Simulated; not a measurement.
## Lattice dynamics of LaNi2Ge2 (I4/mmm)

Wanted: phonon frequencies of LaNi2Ge2 (I4/mmm) and what follows from them.

Calculated with an electronic-structure code; DFT PBEsol, scalar-relativistic, plane waves, PAW.

## 1. The structure

The structure is tetragonal, space group I4/mmm (No. 139). Conventional cell: a = 4.184 Å, b = 4.184 Å, c = 9.882 Å, α = 90.00°, β = 90.00°, γ = 90.00°. Nearest to La lie 8 Ni at 3.24 Å and 10 Ge at 3.25 to 3.59 Å. Nearest to Ni lie 4 Ge at 2.37 Å and 4 Ni at 2.96 Å and 4 La at 3.24 Å. Ge has 4 Ni at 2.37 Å and 1 Ge at 2.70 Å and 5 La at 3.25 to 3.59 Å nearest. Farther neighbours are not listed.

## 2. Relaxation

Harmonic phonons are second derivatives at a point where the forces vanish, and they are wanted at zero stress, so atoms and cell are relaxed first.

input.yaml reads:

```yaml
crystal:
  lattice:
    - [-2.0921672571, 2.0921672571, 4.9407751216]
    - [2.0921672571, -2.0921672571, 4.9407751216]
    - [2.0921672571, 2.0921672571, -4.9407751216]
  atoms:
    - { symbol: La, position: [0.0, 0.0, 0.0] }
    - { symbol: Ni, position: [0.25, 0.75, 0.5] }
    - { symbol: Ni, position: [0.75, 0.25, 0.5] }
    - { symbol: Ge, position: [0.63660588, 0.63660588, 0.0] }
    - { symbol: Ge, position: [0.36339412, 0.36339412, 0.0] }
kpoints:
  mp_grid: { grid: [12, 12, 12] }
hamiltonian:
  xc: pbesol
scf:
  occupations: { method: gaussian, width: 0.1 }
output:
  forces: true
  stress: true
  eigenvalues: true
relax:
  adjacent_minimum: "off"
  f_tol: 0.005
  max_steps: 80
  cell: { stress_tol: 0.05 }
```

On the command line:

```bash
$ dft run input.yaml --threads 16 --pin off --max-ram 61440MiB --backend cuda --events-out ev --progress --plain --runs-dir out
```

Numbers of over 12 decimals in the logs are rounded to 6 here.

The program printed:

```text
Engine: dft, aarch64-unknown-linux-gnu
Pseudopotentials: kind: paw
Pseudopotential: La, paw, valence charge 11, recommended cutoff 420 eV (normal), La.paw
Pseudopotential: Ni, paw, valence charge 18, recommended cutoff 420 eV (normal), Ni.paw
Pseudopotential: Ge, paw, valence charge 14, recommended cutoff 420 eV (normal), Ge.paw
Functional definition: PBEsol
  exchange = pbesol_x
  correlation = pbesol_c
device memory: the entry about to start is reckoned to put 11.4 GiB on a device that reports 182.5 GiB free
GPU FFT provider: cuFFT
GPU libraries: cuBLAS 13.8.1, cuFFT 12.4.0, cuSOLVER 12.3.2
GPU matrix products: emulated (plane waves: as basis.precision tells), large ones in fixed point in workspaces of 1.00 GiB
Crystal: 5 atoms, lattice volume = 86.506 Å³
Basis set: ecut = 420 eV, 1661 PW (Γ), exchange–correlation on 80×80×80 points (8 copies of the dense FFT grid, shifted against one another)
Bands: 45, of which v1, the nominal top of the filled ones, is band 38 counted from 1 (37 counted from 0)
Symmetry: 16 space group operations
Space group: I4/mmm (ITA 139), of the structure as read, at distance tolerance 4.4e-5 Å
k-points: 163 of 1728
Non-local potential: La, projectors of the file, l = 0: 3, l = 1: 2, l = 2: 2, l = 3: 3
Non-local potential: Ni, projectors of the file, l = 0: 3, l = 1: 2, l = 2: 3, l = 3: 1
Non-local potential: Ge, projectors of the file, l = 0: 2, l = 1: 2, l = 2: 3, l = 3: 1
PAW form: soft (Blöchl's): semilocal exchange-correlation on the pseudo side does not see the compensation charge
PAW frozen core: La, regenerated for the run's functional, and the local potential with it (the file was generated under x = pbe(κ = 0.804, μ = 0.219515), c = pbe(β = 0.066725))
PAW frozen core: Ni, regenerated for the run's functional, and the local potential with it (the file was generated under x = pbe(κ = 0.804, μ = 0.219515), c = pbe(β = 0.066725))
PAW frozen core: Ge, regenerated for the run's functional, and the local potential with it (the file was generated under x = pbe(κ = 0.804, μ = 0.219515), c = pbe(β = 0.066725))
PAW one-centre angular grid: La, 590 points (default); XC on 64 Gauss nodes
PAW one-centre angular grid: Ni, 590 points (default); XC on 64 Gauss nodes
PAW one-centre angular grid: Ge, 590 points (default); XC on 64 Gauss nodes
Initial density: superposition of atomic densities (neutral atoms: chi_scale 0, normalization atom), corrected by the library's trained network
Initial wavefunctions: pseudopotential atomic-orbital guess
GPU buffer pool allocated for 64000 grid points (all kernels)
GPU transforms: local potential and band sums: pruned to the plane-wave sphere, on 40×40×40
Functional: x = pbesol(κ = 0.804, μ = 0.123457), c = pbesol(β = 0.046)
SCF iter   1: F=—  HF=-26281.862316 eV  |F-HF|=—  |Δ(HF+E_count)|=         —  Δρ=1.44e-2  dr2=1.12e-1  ethr=1.77e-3  ⟨swp⟩=5.0  Hψ=27811  notcnv=0
preconditioner: auto → Kerker (q_TF=auto, 2.664 Å⁻¹)  [metal: Δε(μ)=0.004 eV  Ē_g=13.742 eV  σ=0.100 eV  W_gap=0.02  n_scr=32 (ndim 8)  ℏωp=30.1 eV  f_vac=0.000  D(μ)=4.48/eV (n_scr^D=36)]
SCF iter   2: F=—  HF=-26281.849470 eV  |F-HF|=—  |Δ(HF+E_count)|=   1.28e-2  Δρ=2.15e-3  dr2=2.68e-3  ethr=1.49e-4  ⟨swp⟩=2.0  Hψ=14105  notcnv=0  defer=13
SCF iter   3: F=—  HF=-26281.849328 eV  |F-HF|=—  |Δ(HF+E_count)|=   1.42e-4  Δρ=9.68e-4  dr2=6.27e-4  ethr=3.57e-6  ⟨swp⟩=1.9  Hψ=8151  notcnv=0  defer=13
SCF iter   4: F=—  HF=-26281.849366 eV  |F-HF|=—  |Δ(HF+E_count)|=   3.79e-5  Δρ=2.44e-4  dr2=5.34e-5  ethr=8.36e-7  ⟨swp⟩=2.0  Hψ=12051  notcnv=0  defer=13
SCF iter   5: F=—  HF=-26281.849195 eV  |F-HF|=—  |Δ(HF+E_count)|=   1.71e-4  Δρ=1.68e-4  dr2=2.51e-5  ethr=7.12e-8  ⟨swp⟩=2.0  Hψ=12389  notcnv=0  defer=13
SCF iter   6: F=—  HF=-26281.849190 eV  |F-HF|=—  |Δ(HF+E_count)|=   4.86e-6  Δρ=5.59e-5  dr2=2.06e-6  ethr=3.35e-8  ⟨swp⟩=2.0  Hψ=11998  notcnv=0  defer=13
SCF iter   7: F=—  HF=-26281.849190 eV  |F-HF|=—  |Δ(HF+E_count)|=   1.67e-7  Δρ=1.09e-5  dr2=1.81e-7  ethr=2.74e-9  ⟨swp⟩=2.4  Hψ=12500  notcnv=0  defer=13
SCF iter   8: F=-26281.849190 eV  HF=-26281.849190 eV  |F-HF|=1.37e-8  |Δ(HF+E_count)|=   2.64e-8  Δρ=3.04e-6  dr2=1.55e-8  ethr=1.33e-10  ⟨swp⟩=8.4  Hψ=33430  notcnv=0
SCF 1 converged in 8 iterations: F = -26281.849190 eV  dr2 = 1.55e-8
  greatest PAW one-centre occupation: 1.001 electrons in one spin orbital (limit 2), on the Ni atom at site 1 (counted from 0), in its partial waves of l = 1
relax step   1: F+E_penalty+E_count = -26281.84919012 eV  Δ(F+E_penalty+E_count) = +0.000e0 eV  max|allowed force component| = 6.049e-2 eV/Å  Δτ_max = 0.0000 Å  P = -2.594 GPa  Ω = 86.506 Å³  (8 SCF iters, dr2 threshold 1.00e-7 eV, accepted)
device memory: the entry about to start is reckoned to put 11.1 GiB (of the 11.4 GiB reckoned in all, the device holds 0.3 GiB already) on a device that reports 182.2 GiB free
GPU FFT provider: cuFFT
GPU libraries: cuBLAS 13.8.1, cuFFT 12.4.0, cuSOLVER 12.3.2
GPU matrix products: emulated (plane waves: as basis.precision tells), large ones in fixed point in workspaces of 1.00 GiB
Crystal: 5 atoms, lattice volume = 83.998 Å³
Basis set: ecut = 420 eV, 1653 PW (Γ), exchange–correlation on 80×80×80 points (8 copies of the dense FFT grid, shifted against one another)
Initial density: handed on by an earlier stage of this run
Initial wavefunctions: those handed on with the density
GPU buffer pool allocated for 64000 grid points (all kernels)
GPU transforms: local potential and band sums: pruned to the plane-wave sphere, on 40×40×40
iter 1 solved again at ethr=2.78e-5 eV; its pass at ethr=3.10e-3 eV (dr2=2.09e-2 eV) is discarded
SCF iter   1: F=—  HF=-26281.868897 eV  |F-HF|=—  |Δ(HF+E_count)|=         —  Δρ=5.02e-3  dr2=2.08e-2  ethr=2.78e-5  ⟨swp⟩=1.9  Hψ=39632  notcnv=0
preconditioner: auto → Kerker (q_TF=auto, 2.677 Å⁻¹)  [metal: Δε(μ)=0.017 eV  Ē_g=13.832 eV  σ=0.100 eV  W_gap=0.09  n_scr=32 (ndim 8)  ℏωp=30.6 eV  f_vac=0.000  D(μ)=4.39/eV (n_scr^D=36)]
SCF iter   2: F=—  HF=-26281.867297 eV  |F-HF|=—  |Δ(HF+E_count)|=   1.60e-3  Δρ=1.38e-3  dr2=2.49e-3  ethr=2.78e-5  ⟨swp⟩=1.6  Hψ=7556  notcnv=0
SCF iter   3: F=—  HF=-26281.867074 eV  |F-HF|=—  |Δ(HF+E_count)|=   2.22e-4  Δρ=5.02e-4  dr2=4.50e-4  ethr=3.32e-6  ⟨swp⟩=2.0  Hψ=9749  notcnv=0
SCF iter   4: F=—  HF=-26281.866852 eV  |F-HF|=—  |Δ(HF+E_count)|=   2.23e-4  Δρ=1.91e-4  dr2=3.07e-5  ethr=6.01e-7  ⟨swp⟩=2.0  Hψ=12010  notcnv=0
SCF iter   5: F=—  HF=-26281.866846 eV  |F-HF|=—  |Δ(HF+E_count)|=   5.68e-6  Δρ=7.04e-5  dr2=3.91e-6  ethr=4.09e-8  ⟨swp⟩=2.0  Hψ=12213  notcnv=0
[...]
GPU matrix products: emulated (plane waves: as basis.precision tells), large ones in fixed point in workspaces of 1.00 GiB
Crystal: 5 atoms, lattice volume = 84.485 Å³
GPU buffer pool allocated for 64000 grid points (all kernels)
GPU transforms: local potential and band sums: pruned to the plane-wave sphere, on 40×40×40
iter 1 solved again at ethr=9.32e-7 eV; its pass at ethr=3.10e-3 eV (dr2=6.99e-4 eV) is discarded
SCF iter   1: F=—  HF=-26281.867722 eV  |F-HF|=—  |Δ(HF+E_count)|=         —  Δρ=9.35e-4  dr2=7.33e-4  ethr=9.32e-7  ⟨swp⟩=2.0  Hψ=33587  notcnv=0
preconditioner: auto → Kerker (q_TF=auto, 2.675 Å⁻¹)  [metal: Δε(μ)=0.001 eV  Ē_g=13.869 eV  σ=0.100 eV  W_gap=0.01  n_scr=32 (ndim 8)  ℏωp=30.5 eV  f_vac=0.000  D(μ)=4.34/eV (n_scr^D=36)]
SCF iter   2: F=—  HF=-26281.867867 eV  |F-HF|=—  |Δ(HF+E_count)|=   1.45e-4  Δρ=2.93e-4  dr2=1.03e-4  ethr=9.32e-7  ⟨swp⟩=1.6  Hψ=7559  notcnv=0
SCF iter   3: F=—  HF=-26281.867851 eV  |F-HF|=—  |Δ(HF+E_count)|=   1.62e-5  Δρ=9.48e-5  dr2=1.47e-5  ethr=1.37e-7  ⟨swp⟩=2.0  Hψ=8841  notcnv=0
SCF iter   4: F=—  HF=-26281.867849 eV  |F-HF|=—  |Δ(HF+E_count)|=   2.06e-6  Δρ=3.07e-5  dr2=8.28e-7  ethr=1.96e-8  ⟨swp⟩=2.0  Hψ=12797  notcnv=0
iter 5 did not close the SCF: its close was put off for the readings that it lacked (scf_convergence_deferred on its scf_iter line)
SCF iter   5: F=-26281.867848 eV  HF=-26281.867848 eV  |F-HF|=2.13e-7  |Δ(HF+E_count)|=   1.84e-7  Δρ=1.00e-5  dr2=9.10e-8  ethr=1.10e-9  ⟨swp⟩=2.0  Hψ=12226  notcnv=0
SCF iter   6: F=-26281.867848 eV  HF=-26281.867848 eV  |F-HF|=1.76e-8  |Δ(HF+E_count)|=   7.14e-8  Δρ=5.20e-6  dr2=3.26e-8  ethr=1.21e-10  ⟨swp⟩=3.7  Hψ=30957  notcnv=0
SCF 3 converged in 6 iterations: F = -26281.867848 eV  dr2 = 3.26e-8
  greatest PAW one-centre occupation: 1.001 electrons in one spin orbital (limit 2), on the Ni atom at site 2 (counted from 0), in its partial waves of l = 1
relax step   3: F+E_penalty+E_count = -26281.86784839 eV  Δ(F+E_penalty+E_count) = -1.006e-3 eV  max|allowed force component| = 1.360e-2 eV/Å  Δτ_max = 0.0060 Å  P = -0.089 GPa  Ω = 84.485 Å³  energy of the carried Pulay correction = +3.797e-4 eV  (6 SCF iters, dr2 threshold 5.00e-7 eV, accepted)
[...]
relax step   4: F+E_penalty+E_count = -26281.86787610 eV  Δ(F+E_penalty+E_count) = -2.772e-5 eV  max|allowed force component| = 8.704e-3 eV/Å  Δτ_max = 0.0003 Å  P = -0.038 GPa  Ω = 84.456 Å³  energy of the carried Pulay correction = +3.853e-4 eV  (6 SCF iters, dr2 threshold 3.03e-8 eV, accepted)
[...]
relax step   5: F+E_penalty+E_count = -26281.86788891 eV  Δ(F+E_penalty+E_count) = -1.280e-5 eV  max|allowed force component| = 9.492e-4 eV/Å  Δτ_max = 0.0008 Å  P = +0.002 GPa  Ω = 84.439 Å³  energy of the carried Pulay correction = +3.884e-4 eV  (6 SCF iters, dr2 threshold 6.42e-9 eV, accepted)
device memory: the entry about to start is reckoned to put 11.4 GiB on a device that reports 182.5 GiB free
GPU FFT provider: cuFFT
GPU libraries: cuBLAS 13.8.1, cuFFT 12.4.0, cuSOLVER 12.3.2
GPU matrix products: emulated (plane waves: as basis.precision tells), large ones in fixed point in workspaces of 1.00 GiB
Initial wavefunctions: pseudopotential atomic-orbital guess (no wavefunctions were taken with the density)
GPU buffer pool allocated for 64000 grid points (all kernels)
GPU transforms: local potential and band sums: pruned to the plane-wave sphere, on 40×40×40
iter 1 solved again at ethr=3.08e-8 eV; its pass at ethr=3.10e-3 eV (dr2=2.31e-5 eV) is discarded
SCF iter   1: F=—  HF=-26281.867281 eV  |F-HF|=—  |Δ(HF+E_count)|=         —  Δρ=2.18e-5  dr2=5.54e-8  ethr=3.08e-8  ⟨swp⟩=4.1  Hψ=50805  notcnv=0
SCF iter   2: F=—  HF=-26281.867493 eV  |F-HF|=—  |Δ(HF+E_count)|=   2.12e-4  Δρ=1.66e-5  dr2=1.35e-7  ethr=7.39e-11  ⟨swp⟩=3.0  Hψ=14734  notcnv=0
SCF iter   3: F=—  HF=-26281.867493 eV  |F-HF|=—  |Δ(HF+E_count)|=   1.18e-9  Δρ=6.55e-6  dr2=1.87e-8  ethr=7.39e-11  ⟨swp⟩=2.1  Hψ=9843  notcnv=0
SCF iter   4: F=—  HF=-26281.867493 eV  |F-HF|=—  |Δ(HF+E_count)|=   3.12e-9  Δρ=2.10e-6  dr2=2.75e-9  ethr=2.49e-11  ⟨swp⟩=2.0  Hψ=10197  notcnv=0
SCF iter   5: F=—  HF=-26281.867493 eV  |F-HF|=—  |Δ(HF+E_count)|=   1.03e-9  Δρ=7.43e-7  dr2=2.48e-10  ethr=3.67e-12  ⟨swp⟩=2.0  Hψ=12204  notcnv=0
SCF iter   6: F=-26281.867493 eV  HF=-26281.867493 eV  |F-HF|=3.64e-12  |Δ(HF+E_count)|=  2.51e-10  Δρ=9.18e-8  dr2=4.95e-12  ethr=1.00e-12  ⟨swp⟩=4.6  Hψ=37145  notcnv=0
SCF 6 converged in 6 iterations: F = -26281.867493 eV  dr2 = 4.95e-12
relax step   6: F+E_penalty+E_count = -26281.86749271 eV  Δ(F+E_penalty+E_count) = +3.962e-4 eV  max|allowed force component| = 9.895e-4 eV/Å  Δτ_max = 0.0000 Å  P = +0.006 GPa  Ω = 84.439 Å³  stress off target by 1.29e-2 GPa  SCF on the basis re-selected at this cell (its energy is not comparable with the rows above)  (6 SCF iters)
basis re-selected at this cell: Δ(F+E_penalty+E_count) = +3.962e-4 eV, ΔP = +0.004 GPa vs the last step (what re-selecting the basis moved, of the pressure what is left beyond the Pulay correction that the steps carried, after the strain that the cell walked since its last selection, with what the two solves' SCF thresholds leave and, on support functions, any second-order correction that the steps lacked; it is no m [...]
SCF converged after 6 iterations
Free energy (F): -26281.867493 eV
Harris-Foulkes:  -26281.867493 eV  (|F-HF|=3.64e-12)
Internal energy: -26281.845715 eV  (E = F + TS)
E sigma→0 (E₀):  -26281.856604 eV
Entropy (-TS):   -0.021778 eV (-4.356 meV/atom)
Fermi energy:    14.240247 eV
--- Per-component energies (eV) ---
  E_band       = -834.726649
  E_kinetic    = 989.481252
  E_local      = -13989.883170  (includes V_loc(G=0)·N_el)
  E_nonlocal   = 2216.702486
  E_hartree    = 6100.062051
  E_xc         = -460.633606
  E_vxc        = -499.868486  (∫ρ·V_xc dr)
  E_paw        = -12483.702961  (= ΣΔE_a)
  E_vpaw       = -1751.284737  (= ΣTr[D̂ρ^β])
  E_aug_tail   = 0.001753  (compensation charges beyond the density's cutoff)
  E_ewald      = -8656.273479
  E_core_change = 2.399960  (= ΣΔE_core)
  E_smearing   = -0.021778  (= −TS)
  E_closure    = -0.000000  (closes the sum)
  Σ components = -26281.867493   (vs F -26281.867493, Δ=0.00e0)
--- Forces (eV/Å), atoms counted from 1 ---
  atom   1  La    -0.00000000     0.00000000     0.00000000
  atom   2  Ni     0.00000000     0.00000000     0.00000000
  atom   3  Ni     0.00000000    -0.00000000     0.00000000
  atom   4  Ge     0.00000000     0.00000000    -0.00098948
  atom   5  Ge    -0.00000000    -0.00000000     0.00098948
  max |Σ_I F_I| component: 1.39e-17 eV/Å
--- Stress (GPa, compression-positive) ---
        0.002295       0.000000       0.000000
        0.000000       0.002295       0.000000
       -0.000000      -0.000000       0.012868
  P = ⅓ Tr σ = 0.0058 GPa (0.058 kbar)
--- Band table (eV; the first three rows and the last of 163) ---
  k-point 0: bands = [... 34 lower, 12.9745, 13.0180, 13.4754, 13.8030, 15.6934, 15.6934, 16.2002, 16.8999, ... 3 higher]
  k-point 1: bands = [... 34 lower, 12.9521, 13.0052, 13.6024, 13.7986, 15.1874, 15.8740, 16.4150, 16.9002, ... 3 higher]
  k-point 2: bands = [... 34 lower, 12.9356, 13.2082, 13.7110, 13.8265, 14.5345, 16.2619, 16.7472, 16.8936, ... 3 higher]
  k-point 162: bands = [... 34 lower, 13.4817, 13.4817, 14.6383, 15.3277, 16.3025, 16.4537, 16.6829, 16.6829, ... 3 higher]
--- Relaxed structure (5 steps of the walk, 5 accepted, 1 SCFs on fresh bases) ---
  F+E_penalty+E_count = -26281.86749271 eV   max|allowed force component| = 9.895e-4 eV/Å   (the final SCF, on the basis selected at the relaxed cell)
  cell:  # Å, volume = 84.4393 Å³
    - [-2.074953, 2.074953, 4.903067]
    - [2.074953, -2.074953, 4.903067]
    - [2.074953, 2.074953, -4.903067]
  atoms:
    - { symbol: La, position: [2.8307720308739274e-19, 2.830772030873928e-19, 0] }
    - { symbol: Ni, position: [0.25, 0.75, 0.5] }
    - { symbol: Ni, position: [0.75, 0.25, 0.5] }
    - { symbol: Ge, position: [0.634798, 0.634798, 0] }
    - { symbol: Ge, position: [0.365202, 0.365202, 0] }
```

Elapsed: 6.2 s, on 1 × NVIDIA GB200 with 16 threads of Arm Neoverse V2, shared host; peak memory 1.1 GiB.

This run has no spin polarisation, although Ni can carry a moment.

The steps of the relaxation:

```
step  energy less that of the first step (eV)  largest force component (eV/Å)  pressure (GPa)  volume (Å³)
   1                                   0.0000                          0.0605           -2.59        86.51
   2                                  -0.0177                          0.0531            0.54        84.00
   3                                  -0.0187                          0.0136           -0.09        84.48
   4                                  -0.0187                          0.0087           -0.04        84.46
   5                                  -0.0187                          0.0009            0.00        84.44
  6*                                  -0.0183                          0.0010            0.01        84.44
```

Relaxation steps marked * repeat the geometry before them on a plane-wave basis chosen anew for their cell, so energy and pressure can jump there.

Forces are held to the 16 operations that the run works with; a distortion that breaks them can't arise in this run.

```
conventional cell, symmetrised  before  after  change
                         a (Å)   4.184  4.150  -0.8 %
                         b (Å)   4.184  4.150  -0.8 %
                         c (Å)   9.882  9.806  -0.8 %
              volume (Å³/atom)   17.30  16.89  -2.4 %
```

The atoms that moved most (Å, as changes of fractional coordinates times the final cell):

```
atom     dx     dy      dz  length
 Ge4  0.000  0.000  -0.018   0.018
 Ge5  0.000  0.000   0.018   0.018
```

The relaxed structure:

```xyz
5
Lattice="-2.0750 2.0750 4.9031 2.0750 -2.0750 4.9031 2.0750 2.0750 -4.9031" Properties=species:S:1:pos:R:3 pbc="T T T"
La    0.0000    0.0000    0.0000
Ni    2.0750    0.0000    2.4515
Ni    0.0000    2.0750    2.4515
Ge    0.0000    0.0000    6.2249
Ge    0.0000    0.0000    3.5812
```

This step gave:

- pressure: 0.005820 GPa
- volume per atom: 16.89 Å³
- gap on the k-mesh: 0 eV

In this step the volume went from 17.30 to 16.89 Å³/atom.

## 3. Tight relaxation

Phonons need a cell at rest on their own settings, so the relaxation is repeated with tight tolerances on forces and stress, using the mesh and the filling of the phonon run that follows.

input.yaml reads:

```yaml
crystal:
  lattice:
    - [-2.0749531622, 2.0749531622, 4.903067324]
    - [2.0749531622, -2.0749531622, 4.903067324]
    - [2.0749531622, 2.0749531622, -4.903067324]
  atoms:
    - { symbol: La, position: [0.0, 0.0, 0.0] }
    - { symbol: Ni, position: [0.25, 0.75, 0.5] }
    - { symbol: Ni, position: [0.75, 0.25, 0.5] }
    - { symbol: Ge, position: [0.6347983317, 0.6347983317, 0.0] }
    - { symbol: Ge, position: [0.3652016683, 0.3652016683, 0.0] }
kpoints:
  mp_grid: { grid: [12, 12, 12] }
hamiltonian:
  xc: pbesol
scf:
  occupations: { method: methfessel_paxton, width: 0.15 }
output:
  forces: true
  stress: true
  eigenvalues: true
relax:
  adjacent_minimum: "off"
  f_tol: 0.001
  max_steps: 60
  cell: { stress_tol: 0.01 }
```

The program printed:

```text
[...]
GPU FFT provider: cuFFT
GPU libraries: cuBLAS 13.8.1, cuFFT 12.4.0, cuSOLVER 12.3.2
[...]
Crystal: 5 atoms, lattice volume = 84.439 Å³
Basis set: ecut = 420 eV, 1661 PW (Γ), exchange–correlation on 80×80×80 points (8 copies of the dense FFT grid, shifted against one another)
[...]
cell:  # Å, volume = 84.4384 Å³
    - [-2.075060, 2.075060, 4.902516]
    - [2.075060, -2.075060, 4.902516]
    - [2.075060, 2.075060, -4.902516]
  atoms:
    - { symbol: La, position: [0, 0, 0] }
    - { symbol: Ni, position: [0.25, 0.75, 0.5] }
    - { symbol: Ni, position: [0.75, 0.25, 0.5] }
    - { symbol: Ge, position: [0.634834, 0.634834, 0] }
    - { symbol: Ge, position: [0.365166, 0.365166, 0] }
[key lines of the parts left out:]
SCF converged after 6 iterations
Free energy (F): -26281.856870 eV
Fermi energy:    14.237571 eV
P = ⅓ Tr σ = 0.0036 GPa (0.036 kbar)
```

It took 5.1 s on 1 × NVIDIA GB200 with 16 threads; peak memory 1.1 GiB.

Little changed from the start: no atom moved by 0.005 Å and no cell edge by 0.1 %.

This step gave:

```
pressure : 0.003632 GPa
```

The largest force component left is 0.17 meV/Å and the pressure is 0.004 GPa, within the tolerances set. The cell now holds 16.89 Å³/atom.

[end of part 1 of 2]

[Logs are printed without paths, hosts, clocks, repeated set-up lines and the standing remarks that a program may print on its own settings, such as how far it seeks lower states.]

[Hosts, paths, dates, database ids (printed as entryN), source tags and the programs' standing remarks are cut or masked in the printed files.]
